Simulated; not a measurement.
**Monolayer T-PtSe2, strain -1 %: surface electronic structure**

Wanted: the bands by layer, the work function or ionisation potential, and valence spectra of monolayer T-PtSe2, strain -1 %. Spin–orbit coupling is left out of the bands unless a step names it.

Method: DFT, PBEsol, plane-wave PAW, scalar-relativistic; PAW set soft_1.

The database entry behind the starting cell has ideal inner coordinates that were not refined, so it need not match the best structure at ambient conditions.

## 1. The structure

It takes space group P-3m1 (No. 164, trigonal). The conventional cell has a = 3.724 Å, b = 3.724 Å, c = 5.062 Å, α = 90.00°, β = 90.00°, γ = 120.00°. Nearest to Pt lie 6 Se at 2.49 Å. Nearest to Se lie 3 Pt at 2.49 Å. Farther neighbours and most contacts between anions are not listed.

## 2. The crystal that the slab is cut from

The crystal itself, as given and without relaxation, is the reference for what the surface changes.

Contents of input.yaml:

```yaml
crystal:
  lattice:
    - [3.724, 0.0, 0.0]
    - [-1.862, 3.2250786037, 0.0]
    - [0.0, 0.0, 5.062]
  atoms:
    - { symbol: Pt, position: [0.0, 0.0, 0.0] }
    - { symbol: Se, position: [0.6666666667, 0.3333333333, 0.75] }
    - { symbol: Se, position: [0.3333333333, 0.6666666667, 0.25] }
kpoints:
  mp_grid: { grid: [12, 12, 6] }
scf:
  occupations: { method: fermi_dirac, width: 0.02 }
  n_extra_bands: 12
hamiltonian:
  xc: pbesol
  pseudopotentials: { kind: paw, paw: { folder: soft_1 }, xc_functional: pbe }
output:
  forces: true
  stress: true
  dos:
    projected: true
    de: 0.05
    e_range: [-30, 12]
    nscf_kmesh: { grid: [12, 12, 8] }
```

On the command line:

```bash
> dft run input.yaml --threads 4 --pin off --max-ram 11264MiB --backend cpu --events-out ev --progress --plain --runs-dir out
```

Numbers of over 12 decimals in the logs are rounded to 6 here.

What it wrote:

```text
scf.n_extra_bands = 12 over 25 filled bands (N_el = 50.0): the run solves 37 bands
Engine: dft, x86_64-unknown-linux-gnu
Pseudopotentials: kind: paw
Pseudopotential: Pt, paw, valence charge 18, recommended cutoff 420 eV (normal), soft_1/Pt.paw
Pseudopotential: Se, paw, valence charge 16, recommended cutoff 420 eV (normal), soft_1/Se.paw
Functional definition: PBEsol
  exchange = pbesol_x
  correlation = pbesol_c
Crystal: 3 atoms, lattice volume = 60.796 Å³
Basis set: ecut = 420 eV, 1205 PW (Γ), exchange–correlation on 50×50×72 points (8 copies of the dense FFT grid, shifted against one another)
Bands: 37, of which v1, the nominal top of the filled ones, is band 25 counted from 1 (24 counted from 0)
Symmetry: 12 space group operations
Space group: P-3m1 (ITA 164), of the structure as read, at distance tolerance 3.9e-5 Å
k-points: 100 of 864
Non-local potential: Pt, projectors of the file, l = 0: 3, l = 1: 2, l = 2: 2, l = 3: 1
Non-local potential: Se, projectors of the file, l = 0: 2, l = 1: 2, l = 2: 3, l = 3: 1
PAW form: soft (Blöchl's): semilocal exchange-correlation on the pseudo side does not see the compensation charge
PAW frozen core: Pt, regenerated for the run's functional, and the local potential with it (the file was generated under x = pbe(κ = 0.804, μ = 0.219515), c = pbe(β = 0.066725))
PAW frozen core: Se, regenerated for the run's functional, and the local potential with it (the file was generated under x = pbe(κ = 0.804, μ = 0.219515), c = pbe(β = 0.066725))
PAW one-centre angular grid: Pt, 590 points (default); XC on 64 Gauss nodes
PAW one-centre angular grid: Se, 590 points (default); XC on 64 Gauss nodes
Initial density: superposition of atomic densities (chi_scale 0.1, normalization cell, long waves kept (reshape's long-wave potential 0.01 eV rms))
Initial wavefunctions: pseudopotential atomic-orbital guess
Functional: x = pbesol(κ = 0.804, μ = 0.123457), c = pbesol(β = 0.046)
SCF iter   1: F=—  HF=-23235.267948 eV  |F-HF|=—  |Δ(HF+E_count)|=         —  Δρ=5.19e-2  dr2=8.58e-1  ethr=3.10e-3  ⟨swp⟩=5.7  Hψ=15241  notcnv=0  defer=33
preconditioner: auto → LDOS  [metal: Δε(μ)=0.054 eV  Ē_g=14.327 eV  σ=0.020 eV  W_gap=0.48  n_scr=22 (ndim 8)  ℏωp=22.3 eV  f_vac=0.017  D(μ)=0.69/eV (n_scr^D=2)  β→1.0]
SCF iter   2: F=—  HF=-23235.144346 eV  |F-HF|=—  |Δ(HF+E_count)|=   1.24e-1  Δρ=2.25e-2  dr2=3.44e-1  ethr=1.72e-3  ⟨swp⟩=2.3  Hψ=7632  notcnv=0  defer=515
SCF iter   3: F=—  HF=-23235.037247 eV  |F-HF|=—  |Δ(HF+E_count)|=   1.07e-1  Δρ=3.88e-3  dr2=1.26e-2  ethr=6.89e-4  ⟨swp⟩=2.2  Hψ=6316  notcnv=0  defer=515
SCF iter   4: F=—  HF=-23235.032960 eV  |F-HF|=—  |Δ(HF+E_count)|=   4.29e-3  Δρ=9.93e-4  dr2=1.14e-3  ethr=2.52e-5  ⟨swp⟩=3.5  Hψ=7104  notcnv=0  defer=515
SCF iter   5: F=—  HF=-23235.032723 eV  |F-HF|=—  |Δ(HF+E_count)|=   2.37e-4  Δρ=1.62e-4  dr2=1.06e-5  ethr=2.27e-6  ⟨swp⟩=2.1  Hψ=4549  notcnv=0  defer=515
SCF iter   6: F=—  HF=-23235.032747 eV  |F-HF|=—  |Δ(HF+E_count)|=   2.38e-5  Δρ=2.60e-5  dr2=2.47e-7  ethr=2.11e-8  ⟨swp⟩=2.0  Hψ=4966  notcnv=0  defer=515
SCF iter   7: F=-23235.032747 eV  HF=-23235.032747 eV  |F-HF|=4.63e-9  |Δ(HF+E_count)|=   2.61e-7  Δρ=6.88e-6  dr2=3.09e-8  ethr=2.00e-10  ⟨swp⟩=9.7  Hψ=19777  notcnv=0
SCF 1 converged in 7 iterations: F = -23235.032747 eV  dr2 = 3.09e-8
  greatest PAW one-centre occupation: 1.000 electrons in one spin orbital (limit 2), on the Pt atom at site 0 (counted from 0), in its partial waves of l = 0
NSCF: frozen V_eff on 131 k-points
SCF converged after 7 iterations
Free energy (F): -23235.032747 eV
Harris-Foulkes:  -23235.032747 eV  (|F-HF|=4.63e-9)
Internal energy: -23235.031505 eV  (E = F + TS)
E sigma→0 (E₀):  -23235.032126 eV
Entropy (-TS):   -0.001242 eV (-0.414 meV/atom)
Fermi energy:    12.886094 eV
--- Per-component energies (eV) ---
  E_band       = -983.234247
  E_kinetic    = 818.703811
  E_local      = -7209.462873  (includes V_loc(G=0)·N_el)
  E_nonlocal   = -497.478809
  E_hartree    = 3528.832626
  E_xc         = -400.696553
  E_vxc        = -452.332820  (∫ρ·V_xc dr)
  E_paw        = -13519.298678  (= ΣΔE_a)
  E_vpaw       = -700.324419  (= ΣTr[D̂ρ^β])
  E_aug_tail   = 0.000401  (compensation charges beyond the density's cutoff)
  E_ewald      = -5957.935364
  E_core_change = 2.303935  (= ΣΔE_core)
  E_smearing   = -0.001242  (= −TS)
  E_closure    = 0.000000  (closes the sum)
  Σ components = -23235.032747   (vs F -23235.032747, Δ=0.00e0)
--- Forces (eV/Å), atoms counted from 1 ---
  atom   1  Pt    -0.00000000    -0.00000000     0.00000000
  atom   2  Se     0.00000000    -0.00000000    -0.30294822
  atom   3  Se    -0.00000000     0.00000000     0.30294822
  max |Σ_I F_I| component: 1.16e-18 eV/Å
--- Stress (GPa, compression-positive) ---
        2.625977      -0.000000      -0.000000
       -0.000000       2.625977       0.000000
       -0.000000       0.000000       1.131388
  P = ⅓ Tr σ = 2.1278 GPa (21.278 kbar)
--- Band table (eV; the first three rows and the last of 100) ---
  k-point 0: bands = [... 21 lower, 10.2526, 11.7714, 11.7714, 13.2490, 14.2974, 14.2974, 16.3324, 16.9250, ... 8 higher]
  k-point 1: bands = [... 21 lower, 10.2276, 11.6489, 11.6489, 12.6048, 14.5079, 14.5079, 16.5483, 17.5720, ... 8 higher]
  k-point 2: bands = [... 21 lower, 10.0858, 11.4337, 11.4337, 11.5501, 14.9288, 14.9288, 17.1332, 18.6141, ... 8 higher]
  k-point 99: bands = [... 21 lower, 8.6121, 9.1589, 10.3219, 10.3219, 14.8395, 14.8395, 19.3560, 20.0502, ... 8 higher]
```

Elapsed: 5.4 s, on 4 threads of Intel Xeon Platinum 8375C at 2.90GHz (Ice Lake), shared host; peak memory 0.54 GiB; 17 s of CPU time.

In the SCF lines HF is the Harris–Foulkes energy and dr2 the Hartree energy of the density residual, in eV; the loop may stop once dr2 is under the threshold and the program's other checks hold. Hψ counts applications of the Hamiltonian.

Numbers from this step:

* free energy: -23235.0327 eV
* energy at zero smearing: -23235.0321 eV
* smearing term TS: 0.001242 eV
* Fermi energy: 12.89 eV
* symmetry operations: 12
* pressure: 2.128 GPa
* zero of energy: Fermi level
* share of occupied states in no projected shell: 0.0092 of the occupied states in the window
* DOS at the Fermi level: 0.2838 states/eV/cell

This run's widths, added to any smearing of the DOS itself: Gaussian 0.1 eV, Lorentzian 0.05 eV plus 0.05 an eV of depth. The intensity by binding energy, zero at the Fermi level; values in % of the maximum within 13 eV:

```
binding energy (eV)  21.2 eV  150 eV  1486.7 eV  5414.7 eV
               -1.0    0.610   0.774      0.567      0.554
               -0.5    0.841    1.06      0.760      0.733
                0.0     2.97    3.94       2.31       2.07
                0.5     10.9    14.5       8.17       7.18
                1.0     15.4    19.8       11.8       10.5
                1.5     35.5    44.8       27.2       24.1
                2.0     50.2    60.5       41.2       37.7
                2.5     49.0    55.6       42.5       40.0
                3.0     47.0    52.7       42.8       41.3
                3.5     96.3    95.8       96.3       96.2
                4.0     36.6    37.7       35.6       35.2
                4.5     74.2    78.8       71.7       70.7
                5.0     53.1    59.4       50.0       48.9
                5.5     42.7    50.0       39.5       38.5
                6.0     66.3    74.2       60.9       58.9
                6.5     54.0    61.1       48.5       46.4
                7.0     34.0    41.9       29.5       28.3
                7.5     13.3    17.0       11.5       11.2
                8.0     4.09    5.40       3.76       3.71
                8.5     2.09    3.03       2.07       2.11
                9.0     1.34    2.26       1.47       1.55
                9.5    0.958    1.97       1.19       1.32
               10.0    0.725    1.94       1.08       1.25
               10.5    0.572    2.12       1.08       1.32
               11.0    0.465    2.56       1.20       1.54
               11.5        -    3.46       1.51       2.03
               12.0        -    5.36       2.22       3.07
               12.5        -    10.2       4.08       5.78
               13.0        -    26.9       10.5       15.1
               13.5        -    65.4       25.6       36.7
               14.0        -    65.3       25.3       36.5
               14.5        -    37.7       14.3       21.0
               15.0        -    23.3       8.73       13.0
               15.5        -    12.9       4.86       7.28
               16.0        -    6.07       2.33       3.43
               16.5        -    3.37       1.32       1.91
               17.0        -    2.21      0.885       1.26
```

Maxima picked by a test of local sharpness, so broad peaks and shoulders can be missing; peaks within 0.45 eV of a curve's cut are left out. Valence peaks, by row:

```
photon energy (eV)  binding energy (eV)  height (% of the maximum within 13 eV)  main shell  its share (%)
              21.2                  6.2                                   70.44       Pt 5d          66.83
              21.2                 4.55                                   75.89       Pt 5d          76.05
              21.2                 3.45                                     100       Pt 5d          84.91
              21.2                  2.6                                   50.65       Pt 5d          59.62
              21.2                 1.95                                   50.63       Se 4p          53.76
               150                13.75                                   75.33       Se 4s          92.81
               150                  6.2                                   77.61       Pt 5d           52.2
               150                  4.6                                   81.85       Pt 5d          60.03
               150                 3.45                                     100       Pt 5d          73.06
               150                  2.6                                   56.98       Se 4p          50.47
               150                 1.95                                   61.24       Se 4p          62.74
              1487                13.75                                   29.36       Se 4s          81.82
              1487                  6.2                                   64.37       Pt 5d          76.97
              1487                 4.55                                   73.17       Pt 5d             83
              1487                 3.45                                     100       Pt 5d          89.36
              1487                  2.6                                   44.35       Pt 5d          71.66
              1487                    2                                   41.49       Pt 5d          60.34
              5415                13.75                                   42.23       Se 4s          87.02
              5415                  6.2                                      62       Pt 5d           80.8
              5415                 4.55                                   72.04       Pt 5d          85.23
              5415                 3.45                                     100       Pt 5d          90.34
              5415                  2.6                                   41.89       Pt 5d           76.7
              5415                    2                                   38.03       Pt 5d          66.55
```

Recipe: projected DOS times atomic cross section and asymmetry factor (linear light, 54.7° from the polarisation), occupied states only, Fermi edge at 300 K, a Lorentzian width of 0.05 eV growing by 0.05 eV per eV of binding energy, and a resolution of 0.1 eV. Curves are cut 10 eV under the photon energy, above any shell that the free atom's threshold puts out of reach, or at the lower edge of the window: 11.2 eV at 21.2 eV, 17.2 eV at 150 eV, 17.2 eV at 1486.7 eV and 17.2 eV at 5414.7 eV. Matrix elements of the solid and inelastic losses aren't modelled, nor non-dipole terms, which matter above 3 keV.

How the area divides among the shells (%):

| shell | 21.2 eV | 150 eV | 1486.7 eV | 5414.7 eV |
| --- | --- | --- | --- | --- |
| Pt 6s | 0.1 | 0.9 | 0.7 | 1.5 |
| Pt 5d | 64.1 | 37.1 | 65.5 | 64.0 |
| Se 4s | 0.0 | 27.7 | 13.8 | 20.3 |
| Se 4p | 35.8 | 33.4 | 19.9 | 14.0 |

Cross sections used, in Mb an electron:

```csv
shell,21.2 eV,150 eV,1486.7 eV,5414.7 eV
Pt 6s,0.067,0.0059,2.6e-4,2.9e-5
Pt 5d,3.6,0.023,0.0022,1.1e-4
Se 4s,-,0.040,0.0011,8.1e-5
Se 4p,2.0,0.021,6.9e-4,2.4e-5
```

The DOS rests on a finite mesh, so a small value at the Fermi level is uncertain. At the Fermi level the DOS is 0.28 states/eV a cell, and on the broadened curves Se 4p holds 70 % of the total there.

## 3. Relaxing the atoms

System of this step: PtSe2. The cell holds 3 atoms: 2 Se and 1 Pt. Its edges and angles: a = 3.687 Å, b = 3.687 Å, c = 17.531 Å, α = 90.0°, β = 90.0°, γ = 120.0°. It derives from PtSe2. How the cell was made: sheets cut from a layered crystal; 1 sheet; biaxial strain (%): -1. Regions: L1, 1 atom (1 Se); L2, 1 atom (1 Pt); L3, 1 atom (1 Se). Vacuum lies along c.

Levels and vacuum steps follow bond lengths, so the atoms are relaxed first. A dispersion term is on.

Contents of input.yaml:

```yaml
crystal:
  lattice:
    - [3.68676, 0.0, 0.0]
    - [-1.84338, 3.192827818, 0.0]
    - [0.0, 0.0, 17.531]
  atoms:
    - { symbol: Se, position: [0.333333333, 0.666666667, 0.572186413] }
    - { symbol: Pt, position: [0.0, 0.0, 0.5] }
    - { symbol: Se, position: [0.666666667, 0.333333333, 0.427813587] }
kpoints:
  mp_grid: { grid: [6, 6, 1] }
scf:
  occupations: { method: fermi_dirac, width: 0.02 }
  n_extra_bands: 8
hamiltonian:
  xc: pbesol
  pseudopotentials: { kind: paw, paw: { folder: soft_1 }, xc_functional: pbe }
  dispersion: d3bj
output:
  forces: true
  write_potential: true
  volumetric_format: []
relax:
  f_tol: 0.03
  max_steps: 45
```

What it wrote:

```text
[...]
Crystal: 3 atoms, lattice volume = 206.361 Å³
Basis set: ecut = 420 eV, 4043 PW (Γ), exchange–correlation on 50×50×240 points (8 copies of the dense FFT grid, shifted against one another)
Bands: 33, of which v1, the nominal top of the filled ones, is band 25 counted from 1 (24 counted from 0)
Symmetry: 12 space group operations
[...]
k-points: 7 of 36
[...]
SCF iter   1: F=—  HF=-23236.496116 eV  |F-HF|=—  |Δ(HF+E_count)|=         —  Δρ=4.44e-2  dr2=4.38e0  ethr=3.10e-3  ⟨swp⟩=7.6  Hψ=1091  notcnv=0
[...]
SCF iter   6: F=-23235.613318 eV  HF=-23235.613339 eV  |F-HF|=2.05e-5  |Δ(HF+E_count)|=   9.62e-5  Δρ=7.10e-5  dr2=1.50e-5  ethr=4.50e-8  ⟨swp⟩=11.0  Hψ=2066  notcnv=0
SCF 1 converged in 6 iterations: F = -23235.613318 eV  dr2 = 1.50e-5
[...]
relax step   1: F+E_penalty+E_count = -23235.61331826 eV  Δ(F+E_penalty+E_count) = +0.000e0 eV  max|allowed force component| = 4.230e-1 eV/Å  Δτ_max = 0.0000 Å  (6 SCF iters, dr2 threshold 2.25e-5 eV, accepted)
[...]
iter 1 solved again at ethr=1.13e-5 eV; its pass at ethr=3.10e-3 eV (dr2=5.67e-3 eV) is discarded
[...]
SCF iter   5: F=-23235.617085 eV  HF=-23235.617085 eV  |F-HF|=4.19e-7  |Δ(HF+E_count)|=   2.34e-6  Δρ=3.42e-5  dr2=2.22e-6  ethr=2.24e-8  ⟨swp⟩=11.9  Hψ=2050  notcnv=0
SCF 2 converged in 5 iterations: F = -23235.617085 eV  dr2 = 2.22e-6
relax step   2: F+E_penalty+E_count = -23235.61708524 eV  Δ(F+E_penalty+E_count) = -3.767e-3 eV  max|allowed force component| = 3.499e-1 eV/Å  Δτ_max = 0.0625 Å  (5 SCF iters, dr2 threshold 1.12e-5 eV, accepted)
SCF iter   1: F=—  HF=-23235.627673 eV  |F-HF|=—  |Δ(HF+E_count)|=         —  Δρ=1.11e-3  dr2=1.44e-3  ethr=2.94e-5  ⟨swp⟩=6.3  Hψ=718  notcnv=0  defer=20
[...]
SCF iter   5: F=-23235.627343 eV  HF=-23235.627343 eV  |F-HF|=1.34e-7  |Δ(HF+E_count)|=   7.67e-8  Δρ=1.46e-5  dr2=3.60e-7  ethr=1.53e-8  ⟨swp⟩=11.4  Hψ=1692  notcnv=0
SCF 3 converged in 5 iterations: F = -23235.627343 eV  dr2 = 3.60e-7
  Residual-converged pass: ⟨swp⟩=1.0  Hψ=259  notcnv=0  max |occ|·‖R‖ = 7.1e-9 eV (tolerance 1.0e-8 eV)  dr2=3.60e-7  dr2_onsite=5.26e-8  max |Δocc| = 0.0e0
relax step   3: F+E_penalty+E_count = -23235.62734344 eV  Δ(F+E_penalty+E_count) = -1.026e-2 eV  max|allowed force component| = 7.567e-3 eV/Å  Δτ_max = 0.0297 Å  (5 SCF iters, dr2 threshold 7.65e-6 eV, accepted)
[...]
SCF iter   3: F=-23235.627343 eV  HF=-23235.627343 eV  |F-HF|=1.37e-8  |Δ(HF+E_count)|=   1.09e-7  Δρ=2.71e-6  dr2=2.71e-8  ethr=2.00e-10  ⟨swp⟩=9.9  Hψ=1419  notcnv=0
SCF 4 converged in 3 iterations: F = -23235.627343 eV  dr2 = 2.71e-8
relax step   4: F+E_penalty+E_count = -23235.62734348 eV  Δ(F+E_penalty+E_count) = -4.131e-8 eV  max|allowed force component| = 7.432e-3 eV/Å  Δτ_max = 0.0000 Å  (3 SCF iters, accepted)
NSCF: frozen V_eff on 7 k-points
the band table was solved once a step of the walk had ended and its energy, with any forces and stress, was formed, with the checks that follow a solve (1416 applications of the Hamiltonian). They found nothing against the state; the energy, forces and stress were not computed again (output.eigenvalues in the input reference)
WARN: The input density's exchange-correlation potential varies sharply where the density is thin. Do not read a vacuum level from v_tot or v_xc, or from such a field of the output density. On a cell that repeats whose density bears no net charge and no dipole along the vacuum's axis use v_es (v_loc + v_h of the components); under efield.dipole_correction with no amplitude use v_es + v_field, which holds any external [...]
SCF converged after 3 iterations
Free energy (F): -23235.627343 eV
[...]
Internal energy: -23235.627343 eV  (E = F + TS)
E sigma→0 (E₀):  -23235.627343 eV
Fermi energy:    0.269740 eV
[...]
--- Forces (eV/Å), atoms counted from 1 ---
  atom   1  Se     0.00000000    -0.00000000     0.00743190
  atom   2  Pt     0.00000000     0.00000000     0.00000000
  atom   3  Se     0.00000000     0.00000000    -0.00743190
  max |Σ_I F_I| component: 0.00e0 eV/Å
--- Band table (eV; the first three rows and the last of 7) ---
  k-point 0: bands = [... 21 lower, -1.8266, -1.2181, -0.5626, -0.5626, 2.5354, 2.5354, 4.0686, 4.6875, ... 4 higher]
  k-point 1: bands = [... 21 lower, -2.5711, -0.8066, -0.7381, -0.6338, 1.1171, 2.1873, 4.8644, 5.2497, ... 4 higher]
  k-point 2: bands = [... 21 lower, -2.9352, -1.9859, -1.4432, -1.1524, 1.2951, 2.1409, 4.4223, 6.0288, ... 4 higher]
  k-point 6: bands = [... 21 lower, -3.1980, -2.9258, -1.5580, -1.5580, 1.2707, 1.2707, 5.6385, 7.6610, ... 4 higher]
--- Relaxed structure (4 steps of the walk, 4 accepted, 0 SCFs on fresh bases) ---
  F+E_penalty+E_count = -23235.62734348 eV   max|allowed force component| = 7.432e-3 eV/Å
  atoms:
    - { symbol: Se, position: [0.333333, 0.666667, 0.574059] }
    - { symbol: Pt, position: [0, 0, 0.5] }
    - { symbol: Se, position: [0.666667, 0.333333, 0.425941] }
```

The job ended after 2.4 s (4 threads; peak memory 0.57 GiB).

The steps of the relaxation:

```csv
step,energy less that of the first step (eV),largest force component (eV/Å)
1,0.0000,0.4230
2,-0.0038,0.3499
3,-0.0140,0.0076
4,-0.0140,0.0074
```

Forces are held to the 12 operations that the run works with; a distortion that breaks them can't arise in this run.

The atoms that moved most (Å):

```
atom     dx     dy      dz  length
 Se3  0.000  0.000  -0.033   0.033
 Se1  0.000  0.000   0.033   0.033
```

The relaxed structure:

```cif
data_structure
_symmetry_space_group_name_H-M 'P 1'
_symmetry_Int_Tables_number 1
_cell_length_a 3.6868
_cell_length_b 3.6868
_cell_length_c 17.5310
_cell_angle_alpha 90.000
_cell_angle_beta 90.000
_cell_angle_gamma 120.000
_cell_volume 206.36
loop_
_atom_site_label
_atom_site_type_symbol
_atom_site_fract_x
_atom_site_fract_y
_atom_site_fract_z
_atom_site_occupancy
Se1 Se 0.33333 0.66667 0.57406 1
Pt2 Pt 0.00000 0.00000 0.50000 1
Se3 Se 0.66667 0.33333 0.42594 1
```

This step gave:

```yaml
free_energy: -23235.6273 eV
fermi_energy: 0.2697 eV
gap_on_the_k_mesh: 1.680 eV
ionisation_potential_upper_face: 5.720 eV
upper_vacuum_level_less_the_lowest_empty_level_kohn_sham_affinity: 4.040 eV
ionisation_potential_lower_face: 5.720 eV
```

The relaxation ends 4.7 meV an atom lower, with a largest force component of 0.0074 eV/Å.

(Part 1 of 3 ends here.)

[Logs are printed without paths, hosts, clocks, repeated set-up lines and the standing remarks that a program may print on its own settings, such as how far it seeks lower states.]

[Hosts, paths, dates, database ids (printed as entryN), source tags and the programs' standing remarks are cut or masked in the printed files.]

[Maps of the electrostatic potential energy from the program leave out the sawtooth potential of an applied field or a dipole correction, so their vacuum need not be flat; work functions include it.]
